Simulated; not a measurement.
# Optical response of a layer of MoSeS (model structure), part 2 of 2

Wanted: the polarisability per area and the absorbance of a MoSeS (model structure) sheet. The structure is a model built here, which may or may not match a known phase.

DFT, PBE, plane-wave PAW, default files, scalar-relativistic, independent-particle optical response without local fields.

So far: Starting point; Relaxation.

### Step 3. Ground state and bands

The self-consistent density comes first; it also tells whether there is a gap, which decides the occupations and the need for a Drude term.

This step: DFT, PBE, plane-wave PAW, default files, scalar-relativistic, ground state.

input.yaml

```yaml
crystal:
  lattice:
    - [3.2505637902, 0.0, 0.0]
    - [-1.6252818951, 2.8150708189, 0.0]
    - [0.0, 0.0, 30.1271724593]
  atoms:
    - { symbol: Mo, position: [0.0, 0.0, 0.3161618416] }
    - { symbol: Se, position: [0.3333333333, 0.6666666667, 0.3727228367] }
    - { symbol: S, position: [0.3333333333, 0.6666666667, 0.2654451756] }
  periodic: [true, true, false]
kpoints:
  mp_grid: { grid: [9, 9, 1] }
  band_path:
    path:
      - [0.0, 0.0, 0.0]
      - [0.5, 0.0, 0.0]
      - [0.33333333, 0.33333333, 0.0]
      - [0.0, 0.0, 0.0]
    npoints: 20
scf:
  occupations: { method: fermi_dirac, width: 0.05 }
  n_extra_bands: 7
hamiltonian:
  xc: pbe
  pseudopotentials: { kind: paw }
output:
  forces: true
  stress: true
  populations: true
  write_bands: true
```

Command:

```
> dft run input.yaml --threads 4 --pin off --max-ram 8192MiB --backend cpu --events-out ev --progress --plain --runs-dir out
```

Numbers of over 12 decimals in the logs are rounded to 6 here.

The log of the run:

```text
[...]
Crystal: 3 atoms, lattice volume = 275.681 Å³
Basis set: ecut = 420 eV, 5489 PW (Γ), exchange–correlation on 48×48×432 points (8 copies of the dense FFT grid, shifted against one another)
Bands: 25, of which v1, the nominal top of the filled ones, is band 18 counted from 1 (17 counted from 0)
Symmetry: 6 space group operations
[...]
k-points: 12 of 81 (time reversal used)
[...]
SCF iter   1: F=—  HF=-11329.496148 eV  |F-HF|=—  |Δ(HF+E_count)|=         —  Δρ=2.91e-3  dr2=1.43e-1  ethr=1.77e-3  ⟨swp⟩=15.2  Hψ=2563  notcnv=0
[...]
SCF iter   9: F=-11329.494281 eV  HF=-11329.494281 eV  |F-HF|=1.81e-9  |Δ(HF+E_count)|=   1.24e-7  Δρ=1.83e-6  dr2=1.53e-8  ethr=2.78e-10  ⟨swp⟩=18.1  Hψ=2292  notcnv=0
SCF 1 converged in 9 iterations: F = -11329.494281 eV  dr2 = 1.53e-8
[...]
NSCF: frozen V_eff on 61 k-points
SCF converged after 9 iterations
Free energy (F): -11329.494281 eV
[...]
Internal energy: -11329.494281 eV  (E = F + TS)
E sigma→0 (E₀):  -11329.494281 eV
Entropy (-TS):   -0.000000 eV (-0.000 meV/atom)
Fermi energy:    -4.851066 eV
[...]
--- Forces (eV/Å), atoms counted from 1 ---
  atom   1  Mo    -0.00000000     0.00000000     0.00282436
  atom   2  Se    -0.00000000     0.00000000     0.00290663
  atom   3  S     -0.00000000     0.00000000    -0.00576877
  max |Σ_I F_I| component: 3.78e-5 eV/Å
--- 2D stress c σ (N/m, compression-positive) ---
        0.039239       0.000000       0.000000
       -0.000000       0.039239       0.000000
        0.000000       0.000000       0.000000
  P = ½ c Tr σ = 0.0392 N/m
--- Band table (eV; the first three rows and the last of 12) ---
  k-point 0: bands = [... 14 lower, -7.5340, -6.8412, -6.8412, -5.6450, -2.8416, -2.8416, -2.5190, -2.5190, ... 3 higher]
  k-point 1: bands = [... 14 lower, -7.9107, -7.0581, -6.7228, -5.7234, -3.1785, -3.0233, -2.7975, -2.5213, ... 3 higher]
  k-point 2: bands = [... 14 lower, -7.9412, -7.1727, -6.9420, -6.1457, -3.6990, -3.2199, -2.9510, -2.0364, ... 3 higher]
  k-point 11: bands = [... 14 lower, -9.0932, -8.5179, -7.7348, -5.6558, -4.0875, -2.8068, -2.3446, -1.0547, ... 3 higher]
  the weakly bound empty levels are not read free of the cell's end (no_gap_told)
--- Löwdin populations: 3 sites ---
  site symbol       q [e]
     0     Mo     13.7011
     1     Se     16.0371
     2      S      6.0746
  spilling = 0.005199 (of n_electrons = 36.000000)
```

Run time: 3.7 s. Hardware: 4 threads of Intel Xeon 6975P-C (Granite Rapids), shared host; peak memory 0.85 GiB.

Reading the cycles: dr2 is the Hartree energy of the density residual (eV), the measure of convergence; HF is the Harris–Foulkes estimate of the energy, which meets the free energy F at convergence.

Read-outs, printed or worked out from the files:

* free energy: -11329.4943 eV
* Fermi energy: -4.851 eV
* gap by band count: 1.558 eV
* electrons: 36
* symmetry operations: 6
* gap on the path: 1.558 eV
* least direct gap on the path: 1.568 eV

There is a gap, 1.56 eV on the path, so no carriers' term is needed. The cell is left with forces up to 0.01 eV/Å after its relaxation.

Electronic bands along the path, in eV, zero at the Fermi level; v1 is the highest filled band, c1 the lowest empty one:

| point | v4 | v3 | v2 | v1 | c1 | c2 | c3 | c4 |
| --- | --- | --- | --- | --- | --- | --- | --- | --- |
| Γ | -2.68 | -1.99 | -1.99 | -0.79 | 2.01 | 2.01 | 2.33 | 2.33 |
| halfway | -3.17 | -2.24 | -2.19 | -1.43 | 1.14 | 1.53 | 2.02 | 2.93 |
| M | -3.75 | -2.66 | -1.55 | -1.41 | 1.28 | 1.70 | 2.88 | 3.37 |
| halfway | -3.83 | -3.08 | -2.66 | -1.04 | 1.16 | 1.99 | 2.52 | 3.34 |
| K | -4.24 | -3.67 | -2.88 | -0.81 | 0.76 | 2.04 | 2.51 | 3.80 |
| halfway | -3.80 | -2.58 | -1.95 | -1.39 | 0.94 | 1.51 | 1.82 | 3.21 |
| Γ | -2.68 | -1.99 | -1.99 | -0.79 | 2.01 | 2.01 | 2.33 | 2.33 |

### Step 4. Spectrum

The spectrum is a sum over vertical transitions between filled and empty bands at the fixed density, so many empty bands are needed.

This step: DFT, PBE, plane-wave PAW, default files, scalar-relativistic, independent-particle optical response without local fields.

input.yaml, the sections that differ from step 3:

```yaml
kpoints:
  mp_grid: { grid: [9, 9, 1] }
scf:
  occupations: { method: fixed }
output:
  optics:
    e_range: [0, 15]
    de: 0.05
    sigma: 0.05
    nscf_kmesh: { grid: [18, 18, 1] }
    bands: { spectra_wanted_up_to: 15 }
# crystal, hamiltonian: as in step 3
```

The log of the run:

```text
[...]
Crystal: 3 atoms, lattice volume = 275.681 Å³
Basis set: ecut = 420 eV, 5489 PW (Γ)
Bands: 22, of which v1, the nominal top of the filled ones, is band 18 counted from 1 (17 counted from 0)
Symmetry: 6 space group operations
[...]
k-points: 12 of 81 (time reversal used)
[...]
SCF iter   1: F=—  HF=-11329.496805 eV  |F-HF|=—  |Δ(HF+E_count)|=         —  Δρ=2.91e-3  dr2=1.42e-1  ethr=1.77e-3  ⟨swp⟩=7.5  Hψ=1461  notcnv=0  defer=23
[...]
SCF iter  12: F=-11329.494341 eV  HF=-11329.494341 eV  |F-HF|=9.82e-11  |Δ(HF+E_count)|=  2.18e-11  Δρ=3.40e-8  dr2=5.53e-12  ethr=1.00e-12  ⟨swp⟩=9.8  Hψ=1657  notcnv=0
SCF 1 converged in 12 iterations: F = -11329.494341 eV  dr2 = 5.53e-12
[...]
output.optics: what the bands over the 67 summed would add to eps1, eps2 and the energy-loss function is held between a lower and an upper bound (7 Lanczos steps). eps1, eps2 and their loss function (loss_summed_bands) are given on every row as the summed bands alone make them. Along an axis, on a row where the two bounds hold the loss function to about 1 % of the greater of itself and 0.5 % of |1/eps|, its cell (loss_completed) is given, with the completed eps1 and eps2 that it is formed of (a cell that is left empty reads nan in the table and null in the record). The two bounds hold it so along every axis on all 301 rows up to 15.000 eV. [rest of the remark cut]
SCF converged after 12 iterations
Free energy (F): -11329.494341 eV
[...]
Internal energy: -11329.494341 eV  (E = F + TS)
E sigma→0 (E₀):  -11329.494341 eV
Fermi energy:    -5.644880 eV
[...]
--- Band table (eV; the first three rows and the last of 12) ---
  k-point 0: bands = [... 14 lower, -7.5339, -6.8411, -6.8411, -5.6449, -2.8415, -2.8415, -2.5189, -2.5189]
  k-point 1: bands = [... 14 lower, -7.9106, -7.0580, -6.7227, -5.7233, -3.1784, -3.0231, -2.7974, -2.5212]
  k-point 2: bands = [... 14 lower, -7.9410, -7.1726, -6.9419, -6.1455, -3.6989, -3.2198, -2.9509, -2.0363]
  k-point 11: bands = [... 14 lower, -9.0931, -8.5178, -7.7347, -5.6557, -4.0873, -2.8067, -2.3445, -1.0546]
```

Elapsed: 26 s, on 4 threads; peak memory 1.5 GiB; 1.7 min of CPU time.

Numbers from this step:

- static polarisability along x: 7.964 Å
- onset (0.5 % absorbance, or the direct gap if higher): 1.568 eV
- strongest absorbance peak: 2.913 eV
- peak absorbance: 30.24 %
- least direct gap on the mesh: 1.568 eV
- bands summed: 67
- spectra valid up to: 21.50 eV
- program's estimate of the k-sum error in Im epsilon: 0.16 %
- electrons in the f-sum: 20.97

The absorbance of the free sheet, E ∥ x or y has structure finer than the step of the table below, so its rows give means over 0.5 eV, whole bins alone (the curve runs from 0 to 15 eV). Peaks (eV: height): 2.50: 21.1, 2.90: 30.0, 3.50: 19.5, 4.00: 19.7, 4.85: 18.1, 6.10: 17.4, 10.00: 17.4.

Absorbance of the free sheet, E ∥ x or y against photon energy; means over each step:

```
photon energy (eV)  absorbance of the free sheet, E ∥ x or y (%)
               1.0                                             0
               1.5                                          1.73
               2.0                                          5.33
               2.5                                          16.3
               3.0                                          19.1
               3.5                                          16.7
               4.0                                          17.0
               4.5                                          13.7
               5.0                                          15.1
               5.5                                          13.7
               6.0                                          14.9
               6.5                                          10.2
               7.0                                          7.26
               7.5                                          6.14
               8.0                                          4.78
               8.5                                          7.67
               9.0                                          8.56
               9.5                                          10.6
              10.0                                          15.6
              10.5                                          15.4
              11.0                                          14.2
              11.5                                          12.4
              12.0                                          10.5
              12.5                                          10.7
              13.0                                          10.4
              13.5                                          8.29
              14.0                                          8.57
              14.5                                          7.46
```

The Im polarisability per area, E ∥ x or y has structure finer than the step of the table below, so its rows give means over 0.5 eV, whole bins alone (the curve runs from 0 to 15 eV). Peaks (eV: height): 2.50: 17.2, 2.90: 24.4, 3.50: 11.0.

The Im polarisability per area, E ∥ x or y by photon energy; means over each step:

```csv
photon energy (eV),"Im polarisability per area, E ∥ x or y (Å)"
1.0,0
1.5,1.72
2.0,4.45
2.5,12.6
3.0,13.3
3.5,9.10
4.0,8.14
4.5,5.58
5.0,5.70
5.5,4.57
6.0,4.67
6.5,2.78
7.0,1.76
7.5,1.40
8.0,0.985
8.5,1.54
9.0,1.64
9.5,1.96
10.0,2.94
10.5,2.75
11.0,2.39
11.5,1.96
12.0,1.54
12.5,1.51
13.0,1.41
13.5,1.06
14.0,1.06
14.5,0.879
```

Re polarisability per area, E ∥ x or y against photon energy:

| photon energy (eV) | Re polarisability per area, E ∥ x or y (Å) |
| --- | --- |
| 0.0 | 7.96 |
| 0.5 | 8.20 |
| 1.0 | 9.08 |
| 1.5 | 12.9 |
| 2.0 | 11.8 |
| 2.5 | 7.00 |
| 3.0 | -5.64 |
| 3.5 | 1.38 |
| 4.0 | -0.807 |
| 4.5 | -1.29 |
| 5.0 | -2.16 |
| 5.5 | -0.866 |
| 6.0 | -1.30 |
| 6.5 | -2.33 |
| 7.0 | -1.28 |
| 7.5 | -2.45 |
| 8.0 | -0.354 |
| 8.5 | -0.134 |
| 9.0 | 0.0158 |
| 9.5 | 0.416 |
| 10.0 | 0.226 |
| 10.5 | -0.636 |
| 11.0 | -1.18 |
| 11.5 | -1.46 |
| 12.0 | -1.38 |
| 12.5 | -1.25 |
| 13.0 | -1.33 |
| 13.5 | -1.45 |
| 14.0 | -0.943 |
| 14.5 | -1.27 |
| 15.0 | -1.20 |

### Step 5. Static response with local fields

A static field by perturbation theory: the induced potential is included, and the Born charges come with it.

This step: DFT, PBE, plane-wave PAW, default files, scalar-relativistic, static field response by perturbation theory with local fields.

Changes to input.yaml since step 4:

```diff
@@ -17,8 +17,2 @@
   pseudopotentials: { kind: paw }
-output:
-  optics:
-    e_range: [0, 15]
-    de: 0.05
-    sigma: 0.05
-    nscf_kmesh: { grid: [18, 18, 1] }
-    bands: { spectra_wanted_up_to: 15 }
+dielectric: {}
```

The log of the run:

```text
[...]
Crystal: 3 atoms, lattice volume = 275.681 Å³
Basis set: ecut = 420 eV, 5489 PW (Γ), exchange–correlation on 48×48×432 points (8 copies of the dense FFT grid, shifted against one another)
Bands: 22, of which v1, the nominal top of the filled ones, is band 18 counted from 1 (17 counted from 0)
Symmetry: 6 space group operations
k-points: 25 of 81 (irreducible under 2 space group operations, time reversal used)
[...]
SCF iter   1: F=—  HF=-11329.495976 eV  |F-HF|=—  |Δ(HF+E_count)|=         —  Δρ=2.91e-3  dr2=1.43e-1  ethr=1.77e-3  ⟨swp⟩=7.3  Hψ=2933  notcnv=0  defer=48
[...]
SCF iter  12: F=-11329.494281 eV  HF=-11329.494281 eV  |F-HF|=1.64e-10  |Δ(HF+E_count)|=  2.15e-10  Δρ=3.32e-8  dr2=3.26e-12  ethr=1.00e-12  ⟨swp⟩=9.8  Hψ=2775  notcnv=0
SCF 1 converged in 12 iterations: F = -11329.494281 eV  dr2 = 3.26e-12
[...]
DFPT response loops at Γ: preconditioner auto → none (the input reference at scf.mixing.eps_inf says where Resta's filter doesn't serve); β = 0.50; Broyden in place of MSR1
── the response to a field inside a basis, on 12×12×1 k-points: an SCF that follows is theirs, and a resumed run solves both again ──
Bands: 19, of which v1, the nominal top of the filled ones, is band 18 counted from 1 (17 counted from 0)
k-points: 42
[...]
Eigensolver: Dense (42 Hₖ)
SCF iter   1: F=—  HF=-11329.485132 eV  |F-HF|=—  |Δ(HF+E_count)|=         —  Δρ=9.87e-5  dr2=5.20e-6  ethr=1.00e-1
[...]
SCF iter   4: F=-11329.485138 eV  HF=-11329.485138 eV  |F-HF|=3.74e-8  |Δ(HF+E_count)|=   2.51e-7  Δρ=3.80e-6  dr2=6.16e-8  ethr=4.09e-9
SCF 1 converged in 4 iterations: F = -11329.485138 eV  dr2 = 6.16e-8
[...]
SCF converged after 12 iterations
Free energy (F): -11329.494281 eV
[...]
Internal energy: -11329.494281 eV  (E = F + TS)
E sigma→0 (E₀):  -11329.494281 eV
Fermi energy:    -5.645017 eV
[...]
--- Band table (eV; the first three rows and the last of 25) ---
  k-point 0: bands = [... 14 lower, -7.5340, -6.8412, -6.8412, -5.6450, -2.8416, -2.8416, -2.5191, -2.5191]
  k-point 1: bands = [... 14 lower, -7.9107, -7.0581, -6.7229, -5.7234, -3.1785, -3.0233, -2.7975, -2.5213]
  k-point 2: bands = [... 14 lower, -7.9411, -7.1727, -6.9420, -6.1457, -3.6990, -3.2199, -2.9510, -2.0364]
  k-point 24: bands = [... 14 lower, -8.8159, -8.0538, -7.0590, -6.2104, -3.7328, -3.2431, -2.7683, -1.4142]
--- Dielectric response (ions clamped): 3 representative field directions + reference, inside a basis on a mesh of 144 k-points (Σ response iterations 21) ---
  ε∞ (high-frequency dielectric tensor):
        4.153693     0.000000     0.000000
        0.000000     4.153693    -0.000000
        0.000000    -0.000000     1.177045
  α∞ (the layer's polarisability for a field applied outside it; Å, Gaussian; ε∞ is over the cell's 30.127 Å):
        7.560803     0.000000     0.000000
        0.000000     7.560803    -0.000000
        0.000000    -0.000000     0.424456
  Born effective charges Z* (e; rows j = field, columns β = displacement):
    site 0:
        -1.39504   -0.00000   -0.00000
        -0.00000   -1.39504   -0.00000
        -0.00000   -0.00000   -0.07868
    site 1:
         0.96934    0.00000    0.00000
         0.00000    0.96934   -0.00000
         0.00000    0.00000    0.04561
    site 2:
         0.42570   -0.00000    0.00000
         0.00000    0.42570    0.00000
         0.00000    0.00000    0.03308
  Z* charge neutrality: 1.102e-3 e pre-enforcement
  solved inside a basis spanned on kpoints, on 12×12×1 k-points transformed towards the longest dipole: ε∞ is read to err by 1.3e-2, Z* by 1.7e-2 e (field_mesh: kpoints solves on kpoints); Z* is corrected for what the basis lacks
```

Elapsed: 23 s, on 4 threads; peak memory 1.4 GiB.

Read-outs, printed or worked out from the files:

| Item | Value |
| --- | --- |
| static polarisability along x | 7.561 Å |

Polarisability per area with local fields (Å):

```
7.56 0.00 0.00
0.00 7.56 0.00
0.00 0.00 0.42
```

Diagonal elements. Born, by row:

```
atom  Z*xx (e)  Z*yy (e)  Z*zz (e)
 Mo1    -1.395    -1.395    -0.079
 Se2     0.969     0.969     0.046
  S3     0.426     0.426     0.033
```

The principal values of the polarisability per area with local fields are 0.42, 7.56 and 7.56 Å.

### Step 6. Summary of results

| Item | Value |
| --- | --- |
| gap on the path | 1.56 eV |
| least direct gap on the path | 1.57 eV |
| static polarisability along x | 7.96 Å |
| onset (0.5 % absorbance, or the direct gap if higher) | 1.57 eV |
| strongest absorbance peak | 2.91 eV |
| peak absorbance | 30.2 % |
| static polarisability along x (static response with local fields) | 7.56 Å |

In words: At this level (PBE, independent particles) the MoSeS sheet has a static in-plane polarisability of 7.96 Å (7.56 Å with local fields) and absorbs 7.7 % of green light at normal incidence. The gap on the path, 1.56 eV, is indirect by a hair: the least direct gap lies 11 meV higher. Lines 0.05 eV wide carry a tail of absorption under the direct gap, past the threshold already at 1.51 eV. In the base run the highest peak of the absorbance is 30.2 % of normally incident light, at 2.91 eV (E ∥ x, up to 15 eV). With local fields and the functional's kernel the static response is 7.56 against 7.96 for independent particles (-5 %). In the base spectrum excitons and phonon-assisted transitions are missing, and so are local fields; PBE gaps are as a rule too small, which pulls the onset down and the polarisability up. In the base run ε includes the program's bounded estimate of what the bands above those summed add. In the base run the cell is 30.1 Å high, and the in-plane polarisability is (ε − 1) times that height over 4π; a run in another cell uses its own height.

[Logs are printed without paths, hosts, clocks, repeated set-up lines and the standing remarks that a program may print on its own settings, such as how far it seeks lower states.]

[Hosts, paths, dates, database ids (printed as entryN), source tags and the programs' standing remarks are cut or masked in the printed files.]
